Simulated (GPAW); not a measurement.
**Bands by layer and vacuum level of monolayer T-VS2**

Wanted: the bands by layer, the work function or ionisation potential, and valence spectra of monolayer T-VS2.

Method: DFT, PBEsol, PAW datasets of GPAW, plane waves, scalar-relativistic, in GPAW 26.7.0.

Report form: the programs' logs are mostly left out.

## Step 1: Set-up

The structure is trigonal, space group R-3m (No. 166). Conventional cell: a = 3.269 Å, b = 3.269 Å, c = 18.424 Å, α = 90.00°, β = 90.00°, γ = 120.00°. V has 6 S at 2.36 Å nearest. Nearest to S lie 3 V at 2.36 Å. Farther neighbours and most contacts between anions are not listed.

As a file:

```
V S
1.0
     1.63427    0.94355    6.14134
    -1.63427    0.94355    6.14134
     0.00000   -1.88710    6.14134
V S
1 2
Direct
  0.00000 0.00000 0.00000
  0.25609 0.25609 0.25609
  0.74391 0.74391 0.74391
```

## Step 2: The crystal that the slab is cut from

The crystal itself, as given and without relaxation, is the reference for what the surface changes.

run.py

```python
import json
import numpy as np
from ase import Atoms
from ase.parallel import paropen
from gpaw import GPAW, PW, FermiDirac, Mixer, MixerDif, setup_paths

setup_paths.insert(0, '.')
atoms = Atoms(['V', 'S', 'S'],
              cell=[[1.634275, 0.943549, 6.141342], [-1.634275, 0.943549, 6.141342], [0.0, -1.887098, 6.141342]],
              scaled_positions=[[0.0, 0.0, 0.0], [0.256093, 0.256093, 0.256093], [0.743907, 0.743907, 0.743907]],
              pbc=(True, True, True),
              magmoms=[2.0, 0.0, 0.0])
params = dict(mode=PW(420),
              xc='PBEsol',
              kpts={'size': (8, 8, 8), 'gamma': True},
              occupations=FermiDirac(0.05),
              nbands=-4,
              maxiter=200,
              txt='gs.txt',
              mixer=MixerDif(0.05, 8, 80))
atoms.calc = calc = GPAW(**params)
atoms.get_potential_energy()
ef = calc.get_fermi_level()
nk, ns = len(calc.get_ibz_k_points()), calc.get_number_of_spins()
out = dict(free=atoms.get_potential_energy(force_consistent=True), ef=ef, nel=calc.get_number_of_electrons(), cell=atoms.cell[:], frac=atoms.get_scaled_positions(wrap=False),
           eig=[[calc.get_eigenvalues(k, s) for k in range(nk)] for s in range(ns)], forces=atoms.get_forces(apply_constraint=False), moments=atoms.get_magnetic_moments())
with paropen('out.json', 'w') as f:
    json.dump(out, f, default=lambda a: a.tolist())
```

Started as:

```console
$ gpaw-setup -f PBEsol V > setup.log
$ gpaw-setup -f PBEsol S > setup.log
$ OMP_NUM_THREADS=1 mpirun -n 4 gpaw python run.py > run.log
```

Wall time 95 s (4 MPI ranks of Arm Neoverse V1, shared host); 6.3 min of CPU time.

This step gave:

* free energy: -20.50 eV
* Fermi energy: 5.587 eV
* site moments: 0.593, -0.024, -0.024 μB
* absolute magnetization: 0.6410 μB

## Step 3: Relaxation

System of this step: VS2. The cell holds 3 atoms: 2 S and 1 V. Cell: a = 3.269 Å, b = 3.269 Å, c = 17.846 Å, α = 90.0°, β = 90.0°, γ = 120.0°. It derives from VS2. How the cell was made: sheets cut from a layered crystal; 1 sheet. Regions: L1, 1 atom (1 S); L2, 1 atom (1 V); L3, 1 atom (1 S). Vacuum lies along c.

The cut or typed positions aren't at rest, and spectra shift with geometry, so the relaxation comes first.

run.py

```python
import json
import numpy as np
from ase import Atoms
from ase.parallel import paropen
from gpaw import GPAW, PW, FermiDirac, Mixer, MixerDif, setup_paths
from ase.constraints import FixAtoms
from ase.optimize import BFGS

setup_paths.insert(0, '.')
atoms = Atoms(['S', 'V', 'S'],
              cell=[[3.26855, 0.0, 0.0], [-1.634275, 2.830647, 0.0], [0.0, 0.0, 17.846142]],
              scaled_positions=[[0.333333, 0.666667, 0.579741], [0.666667, 0.333333, 0.5], [0.0, 0.0, 0.420259]],
              pbc=(True, True, True),
              magmoms=[0.0, 2.0, 0.0])
params = dict(mode=PW(420),
              xc='PBEsol',
              kpts={'size': (12, 12, 1), 'gamma': True},
              occupations=FermiDirac(0.05),
              nbands=-8,
              maxiter=200,
              txt='gs.txt',
              mixer=MixerDif(0.05, 8, 80))
atoms.calc = calc = GPAW(**params)
opt = BFGS(atoms, trajectory='relax.traj', logfile='relax.log')
done = opt.run(fmax=0.03, steps=45)
atoms.get_potential_energy()
ef = calc.get_fermi_level()
nk, ns = len(calc.get_ibz_k_points()), calc.get_number_of_spins()
out = dict(free=atoms.get_potential_energy(force_consistent=True), ef=ef, nel=calc.get_number_of_electrons(), cell=atoms.cell[:], frac=atoms.get_scaled_positions(wrap=False),
           eig=[[calc.get_eigenvalues(k, s) for k in range(nk)] for s in range(ns)], forces=atoms.get_forces(apply_constraint=False), moments=atoms.get_magnetic_moments(), done=bool(done))
out['v'] = calc.get_electrostatic_potential().mean(axis=(0, 1))
with paropen('out.json', 'w') as f:
    json.dump(out, f, default=lambda a: a.tolist())
```

Started as:

```console
$ gpaw-setup -f PBEsol S > setup.log
$ gpaw-setup -f PBEsol V > setup.log
$ OMP_NUM_THREADS=1 mpirun -n 4 gpaw python run.py > run.log
```

Wall time 2.9 min (4 MPI ranks).

No atom moved by 0.005 Å in the relaxation.

This step gave:

```
free energy               : -20.46 eV
Fermi energy              : -1.774 eV
site moments              : -0.027, 0.6, -0.027 μB
absolute magnetization    : 0.6550 μB
work function, upper face : 5.625 eV
work function, lower face : 5.625 eV
```

## Step 4: Layer-resolved bands, DOS and potential

The main run: bands along the zone's path, the DOS and the planar potential.

run.py

```python
import json
import numpy as np
from ase import Atoms
from ase.parallel import paropen
from gpaw import GPAW, PW, FermiDirac, Mixer, MixerDif, setup_paths

setup_paths.insert(0, '.')
atoms = Atoms(['S', 'V', 'S'],
              cell=[[3.26855, 0.0, 0.0], [-1.634275, 2.830647, 0.0], [0.0, 0.0, 17.846142]],
              scaled_positions=[[0.333331, 0.666663, 0.579564], [0.666667, 0.333333, 0.5], [2e-06, 4e-06, 0.420436]],
              pbc=(True, True, True),
              magmoms=[0.0, 2.0, 0.0])
params = dict(mode=PW(420),
              xc='PBEsol',
              kpts={'size': (12, 12, 1), 'gamma': True},
              occupations=FermiDirac(0.05),
              nbands=-8,
              maxiter=200,
              txt='gs.txt',
              mixer=MixerDif(0.05, 8, 80))
atoms.calc = calc = GPAW(**params)
atoms.get_potential_energy()
ef = calc.get_fermi_level()
nk, ns = len(calc.get_ibz_k_points()), calc.get_number_of_spins()
out = dict(free=atoms.get_potential_energy(force_consistent=True), ef=ef, nel=calc.get_number_of_electrons(), cell=atoms.cell[:], frac=atoms.get_scaled_positions(wrap=False),
           eig=[[calc.get_eigenvalues(k, s) for k in range(nk)] for s in range(ns)], forces=atoms.get_forces(apply_constraint=False), moments=atoms.get_magnetic_moments())
out['v'] = calc.get_electrostatic_potential().mean(axis=(0, 1))
out['site_potential'] = calc.get_atomic_electrostatic_potentials()
dos = calc.dos(shift_fermi_level=False)
e = ef + np.arange(-30, 12, 0.05)
out['e'], out['dos'] = e - ef, dos.raw_dos(e, width=0.15)
kpts = [[0.333333, 0.333333, 0.0], [0.316667, 0.316667, 0.0], [0.3, 0.3, 0.0], [0.283333, 0.283333, 0.0], ..., [0.35, 0.3, 0.0]]  # list cut here
bands = calc.fixed_density(kpts=kpts, symmetry='off', txt='bands.txt', convergence={'bands': -2})
out['band_e'] = [[bands.get_eigenvalues(k, s) for k in range(len(kpts))] for s in range(ns)]
bands.write('bands.gpw', mode='all')
with paropen('out.json', 'w') as f:
    json.dump(out, f, default=lambda a: a.tolist())
```

It took 1.9 min on 4 MPI ranks.

This step gave:

```yaml
absolute_magnetization: 0.6541 μB
dos_at_the_fermi_level: 1.869 states/eV/cell
```

A(k,E), total, spin up over k along the path and E. Zero: Fermi level.

Values in eV⁻¹, 12 rows by 16 columns, each cell a mean:
```
1.83 0.93 0.77 1.68 1.87 1.01 0.22 0.57 1.20 1.32 1.15 0.37 0.25 0.86 1.16 1.86
0.23 0.43 0.61 0.36 0.23 0.15 0.10 0.12 0.22 0.29 0.23 0.21 0.20 0.19 0.22 0.22
2.55 2.35 2.05 1.96 2.01 1.97 1.40 1.81 2.01 1.98 1.93 1.88 1.84 1.91 2.11 2.52
0.61 0.80 1.07 1.12 1.14 1.36 3.15 1.95 1.17 0.96 0.50 0.35 0.38 1.04 1.02 0.64
0.08 0.10 0.22 0.94 1.31 2.37 0.98 1.94 2.15 1.80 1.37 1.56 1.60 0.32 0.10 0.08
0.19 0.68 1.02 0.83 1.65 0.83 1.03 0.86 0.98 0.70 1.53 1.45 1.36 1.65 0.51 0.19
2.76 2.21 1.97 1.73 1.34 1.23 1.84 1.52 1.25 1.62 1.10 1.25 1.43 1.64 2.42 2.76
0.58 1.42 1.36 1.43 0.98 0.95 0.34 0.66 1.07 0.96 1.35 1.08 0.97 1.03 1.41 0.62
2.72 1.78 1.94 1.66 1.25 0.59 0.23 0.36 0.95 1.66 1.60 1.09 1.03 1.04 1.12 2.55
0.32 0.45 0.15 0.08 0.11 0.53 0.87 0.75 0.23 0.09 0.35 1.00 0.80 0.94 1.04 0.45
0.05 0.05 0.04 0.03 0.03 0.03 0.04 0.04 0.03 0.03 0.04 0.10 0.36 0.22 0.08 0.05
0.02 0.02 0.02 0.02 0.02 0.02 0.02 0.02 0.02 0.02 0.02 0.02 0.03 0.03 0.02 0.02
```
Columns: k along the path (Å⁻¹) from 0 to 3.03; rows upwards: E (eV) from -7.7 to 2.86.

A(k,E), total, spin dn over k along the path and E. Zero: Fermi level.

Ten even steps from '_' (0.0 eV⁻¹) to '@' (5.2 eV⁻¹), each cell a mean:
```
==--::......::++==--..______..--::::--::__________..::----==
____..::::::..__________________....________________________
______....::::..__________________....::::::::::::::....____
##****++==------==--::______..==++++++==------------==++**##
------------::::::--++==--==++--..__________..........------
________..::::--------**@@**------::..____________::::______
____________________..++==++::____..::------::::::..________
__________________::==..__..==--..__________________________
__________..::--==++--______::==++++==::........____________
________::::..::--::::------::::....::==--::::::--__________
____::::..__--::::______________::______::--------++--..____
**++--..::++----::::::::--::::::--==--::::::::::....--++****
--====**++::..::....--==--==--....::::....--==++++++++==----
____::::::----....::..______..::::__::--::..________..--..__
..::..__..--====::______________..--==--..____________..::..
%%==--==++--::::--..__________..::::----::----::::------==##
..::--::__________..::--::::::::______..::..__________::--..
__________________________________________::::....::::..____
____________________________________________......__________
____________________________________________________________
____________________________________________________________
____________________________________________________________
```
Columns: k along the path (Å⁻¹) from 0 to 3.03; rows upwards: E (eV) from -7.7 to 2.86.

A(k,E), top over k along the path and E. Zero: Fermi level.

Values in eV⁻¹, 12 rows by 16 columns, each cell a mean:
```
0.81 0.55 0.53 0.93 1.13 0.57 0.13 0.31 0.75 0.71 0.48 0.15 0.11 0.41 0.64 0.82
0.30 0.28 0.35 0.32 0.32 0.15 0.07 0.10 0.30 0.45 0.33 0.17 0.10 0.12 0.21 0.30
0.53 0.59 0.70 0.82 0.98 1.24 1.09 1.26 1.01 0.64 0.47 0.27 0.13 0.21 0.45 0.52
0.08 0.14 0.19 0.24 0.30 0.58 1.38 0.99 0.46 0.42 0.33 0.29 0.28 0.41 0.21 0.08
0.03 0.04 0.14 0.64 0.89 1.20 0.25 0.74 1.22 1.10 0.68 0.66 0.67 0.13 0.04 0.04
0.13 0.50 0.69 0.56 0.87 0.41 0.59 0.47 0.54 0.34 0.87 0.90 0.86 1.08 0.37 0.13
1.77 1.39 1.21 0.91 0.64 0.53 0.72 0.64 0.54 0.85 0.55 0.72 0.88 1.05 1.55 1.76
0.40 0.81 0.72 0.86 0.47 0.35 0.10 0.21 0.46 0.56 0.81 0.52 0.39 0.42 0.75 0.42
1.57 1.07 1.09 0.76 0.61 0.37 0.18 0.26 0.51 0.77 0.88 0.71 0.70 0.69 0.70 1.49
0.16 0.21 0.08 0.04 0.05 0.21 0.39 0.32 0.09 0.04 0.16 0.56 0.51 0.56 0.59 0.22
0.03 0.03 0.02 0.01 0.01 0.02 0.02 0.02 0.01 0.01 0.02 0.05 0.16 0.10 0.04 0.03
0.01 0.01 0.01 0.01 0.01 0.01 0.01 0.01 0.01 0.01 0.01 0.01 0.02 0.02 0.01 0.01
```
Columns: k along the path (Å⁻¹) from 0 to 3.03; rows upwards: E (eV) from -7.7 to 2.86.

A(k,E), middle over k along the path and E. Zero: Fermi level.

Ten even steps from '_' (0.01 eV⁻¹) to '@' (2.90 eV⁻¹), each cell a mean:
```
**--..____..::==--::..______..::....::::..________..::::==**
..::::::::::::..________________..::..______________........
........::::::..____________________..::::----==----::......
######**++==------::..________::--====++++**********########
@@@@@@@@%%**++======--::..::--------====++++++******##@@@@@@
======----------::::--==##==--::::::......::--========--====
________..::::::::::::==++==::::::::::::::::::::::::::..____
__________________..--++++++==::....::::::::::::..__________
____________....::==--______::--==--::..........____________
________....__..::::..::::::..::__..::--::........__________
____....____..::..______________..______..::::::::--::..____
++++--....----::..::::::--::::::----::..............::==++++
::::--++==....::::--++######++--::::::..::--====++==--::::::
____..::----::....--::______::--..__..::--::........::::____
__....____::====--..____________::====--..______________..__
++--::--==--------::__________..--====::..............::::++
..::::::__________::==------==--..____..::____________..::..
__________________________________________::..__....::..____
____________________________________________......__________
____________________________________________________________
____________________________________________________________
____________________________________________________________
```
Columns: k along the path (Å⁻¹) from 0 to 3.03; rows upwards: E (eV) from -7.7 to 2.86.

(Continued in part 2 of 2.)

[Logs are printed without paths, hosts, clocks, repeated set-up lines and the standing remarks that a program may print on its own settings, such as how far it seeks lower states.]

[Hosts, paths, dates, database ids (printed as entryN), source tags and the programs' standing remarks are cut or masked in the printed files.]

[Maps of the electrostatic potential energy from the unnamed code leave out the sawtooth potential of an applied field or a dipole correction, so their vacuum need not be flat; work functions include it.]
